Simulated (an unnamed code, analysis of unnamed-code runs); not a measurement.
# H centre (neutral interstitial F) in CaF2: hyperfine coupling, PBEsol, part 2 of 2

Aim: the hyperfine coupling of the H centre (neutral interstitial F) in CaF2, to be set beside the measurement. Set-up: PBEsol, 96-site cell, PBEsol lattice, 420 eV, k: the single point 1/4 1/4 1/4 then 2x2x2 shifted 0.5 0.5 0.5. The model is a cell of 96 host atoms with 1 F put in. The isotropic coupling follows from the spin density at the nucleus, the nuclear g-factor and the total spin. A local or semilocal functional is the cheapest first rung.

unnamed code; PBEsol, 96-site cell, PBEsol lattice, 420 eV, k: the single point 1/4 1/4 1/4 then 2x2x2 shifted 0.5 0.5 0.5.

So far: Starting point; Relaxation, charge 0.

## 2. Relaxation, charge 0 (continued)

Level of this step: plane-wave PAW DFT, PBEsol; relaxation of all atoms of a defect supercell (unnamed code).

Step by step:

```csv
step,energy less that of the first step (eV),largest force component (eV/Å)
1,0.0000,1.4829
2,-0.5676,0.7808
3,-0.7892,0.4564
4,-0.8788,0.1278
5,-0.9008,0.0395
6,-0.8861,0.0988
7,-0.9077,0.0177
```

Relaxation step 6 was tried and not accepted.

Forces are held to the 6 operations that the run works with; a distortion that breaks them can't arise in this run.

The atoms that moved most (Å):

```csv
atom,dx,dy,dz,length
F97,-0.338,-0.338,-0.338,0.586
F12,-0.254,-0.254,-0.254,0.441
F8,0.082,0.082,-0.107,0.157
F7,0.082,-0.107,0.082,0.157
F6,-0.107,0.082,0.082,0.157
F9,-0.057,-0.057,0.071,0.107
F11,0.071,-0.057,-0.057,0.107
F10,-0.057,0.071,-0.057,0.107
```

Neighbours of F97 at the end:

```csv
atom,distance (Å)
F12,2.083
F5,2.441
F6,2.452
F7,2.452
F8,2.452
F9,2.517
F11,2.517
F10,2.517
```

Read from the output:

| Quantity | Value |
| --- | --- |
| free energy | -109625.0215 eV |
| total moment | 1 μB |
| integral of the absolute spin density | 1.097 μB |
| spin contamination | 0.001962 |

The relaxation ends 9.4 meV an atom lower, with a largest force component of 0.018 eV/Å.

## 3. Contact spin densities

The relaxed structure is kept, and the final numbers are taken at the final level and k-points.

This step: plane-wave PAW DFT, PBEsol; single point of a defect supercell.

Contents of point/input.yaml:

```yaml
crystal:
  lattice:
    - [10.84151349, 0.0, 0.0]
    - [0.0, 10.84151349, 0.0]
    - [0.0, 0.0, 10.84151349]
  atoms:
    - { symbol: Ca, position: [0.00098034, 0.00098034, 0.00098034] }
    - { symbol: Ca, position: [0.002170264, 0.253573014, 0.253573014] }
[... 3 atom lines left out ...]
    - { symbol: F, position: [0.115173348, 0.382555455, 0.382555455] }
    - { symbol: F, position: [0.382555455, 0.115173348, 0.382555455] }
    - { symbol: F, position: [0.382555455, 0.382555455, 0.115173348] }
[... 3 atom lines left out ...]
    - { symbol: F, position: [0.370169065, 0.370169065, 0.370169065] }
[... 3 atom lines left out ...]
    - { symbol: Ca, position: [0.245580239, 0.245580239, 0.498891447] }
[... 3 atom lines left out ...]
    - { symbol: F, position: [0.375253873, 0.375253873, 0.617058115] }
[... 6 atom lines left out ...]
    - { symbol: Ca, position: [0.245580239, 0.498891447, 0.245580239] }
[... 3 atom lines left out ...]
    - { symbol: F, position: [0.375253873, 0.617058115, 0.375253873] }
[... 18 atom lines left out ...]
    - { symbol: Ca, position: [0.498891447, 0.245580239, 0.245580239] }
[... 3 atom lines left out ...]
    - { symbol: F, position: [0.617058115, 0.375253873, 0.375253873] }
[... 30 atom lines left out ...]
    - { symbol: Ca, position: [0.503725011, 0.503725011, 0.503725011] }
[... 11 atom lines left out ...]
    - { symbol: F, position: [0.259233697, 0.259233697, 0.259233697] }
basis:
  ecutwfc: 420
  xc_grid: 2
hamiltonian:
  xc: pbesol
kpoints:
  mp_grid: { grid: [2, 2, 2], shift: [0.5, 0.5, 0.5] }
magnetization:
  spin_polarized: true
  initial_magnetization: 1
  spin_locking: { lock_magnetization: hard }
scf:
  occupations: { method: fermi_dirac, width: 0.01 }
  max_iter: 120
output:
  forces: true
  efg: {}
  eigenvalues: true
checkpoint:
  read: "../relax.run"
```

Run with:

```console
$ dft run input.yaml --threads 2 --pin off --max-ram 4710MiB --backend cpu --events-out ev --progress --plain --runs-dir out
```

Numbers of over 12 decimals in the logs are rounded to 6 here.

The program printed:

```text
[...]
Crystal: 97 atoms, lattice volume = 1274.294 Å³
Basis set: ecut = 420 eV, 24885 PW (Γ), exchange–correlation on 150×150×150 points (8 copies of the dense FFT grid, shifted against one another)
Bands: 485, of which v1, the nominal top of the filled ones, is band 388 counted from 1 (387 counted from 0)
Symmetry: 6 space group operations
[...]
k-points: 2 of 8 (time reversal used)
[...]
Starting moments: Σ|m| = 1 μB on 97 of 97 sites; this step starts from the density that it was given
[...]
iter 1 solved again at ethr=3.73e-8 eV; its pass at ethr=3.10e-3 eV (dr2=2.89e-4 eV) is discarded
[...]
atom  12  F  V_zz =   +13.102929   η = 0.0000   by run symmetry: allowed
[...]
atom  16  Ca V_zz =    -0.507402   η = 0.6383   by run symmetry: allowed
[...]
atom  20  F  V_zz =    +0.767473   η = 0.3224   by run symmetry: allowed
[...]
atom  27  Ca V_zz =    -0.507402   η = 0.6383   by run symmetry: allowed
[...]
atom  50  Ca V_zz =    -0.507402   η = 0.6383   by run symmetry: allowed
[...]
atom  54  F  V_zz =    +0.767473   η = 0.3224   by run symmetry: allowed
[...]
atom  97  F  V_zz =   +28.303837   η = 0.0000   by run symmetry: allowed
[...]
--- Band table (eV) ---
[...]
[... further k-points left out ...]
[key lines of the parts left out:]
SCF converged after 5 iterations
Magnetization: 1.0000 μB (388.0000 up, 387.0000 down)
Free energy (F): -109625.021402 eV
Fermi energy:    3.744160 (↑ 7.290197, ↓ 3.744160) eV
```

It took 8.2 min on 2 threads of Arm Neoverse V1, shared host; peak memory 3.8 GiB; 16 min of CPU time.

Read from the output:

```yaml
free_energy: -109625.0214 eV
total_moment: 1 μB
integral_of_the_absolute_spin_density: 1.097 μB
spin_contamination: 0.001964
```

The largest moments in the atoms' spheres: F97 0.51, F12 0.27, F5 0.10, F31 0.01, F20 0.01, F54 0.01 μB.

Contact couplings A = (2/3) μ0 ge μB gN μN ρs / (2S h), for each element's most abundant magnetic isotope:

```csv
atom,isotope,distance from the centre (Å),contact spin density (e/Å³),A (MHz)
F12,19F,0.70,0.259,161.4
F97,19F,1.38,0.163,101.8
F5,19F,3.82,0.0650,40.5
F6,19F,2.48,-0.0107,-6.7
F7,19F,2.48,-0.0107,-6.7
F8,19F,2.48,-0.0107,-6.7
F20,19F,3.15,0.00735,4.6
F31,19F,3.15,0.00735,4.6
F54,19F,3.15,0.00735,4.6
F9,19F,3.31,-0.00312,-1.9
```

## 4. Outcome

```
19F on the interstitial side, contact part : 101.8 MHz
19F on the lattice side, contact part      : 161.4 MHz
integral of the absolute spin density      : 1.10 μB
time of the whole chain                    : 34 min on 2 threads
```

**Reading.** 19F on the interstitial side, contact part: computed 101.8 MHz, measured 644.6 MHz; 542.8 MHz (84 %) below the measurement. 19F on the lattice side, contact part: computed 161.4 MHz, measured 619.4 MHz; 458.0 MHz (74 %) below the measurement. Only the isotropic (Fermi contact) part is computed, with core polarisation; no vibrational averaging.

[Logs are printed without paths, hosts, clocks, repeated set-up lines and the standing remarks that a program may print on its own settings, such as how far it seeks lower states.]

[Hosts, paths, dates, database ids (printed as entryN), source tags and the programs' standing remarks are cut or masked in the printed files.]

[For some hosts the program warned that the k-mesh of the response run may be too coarse for force constants and the static dielectric constant; such warnings are not shown here.]
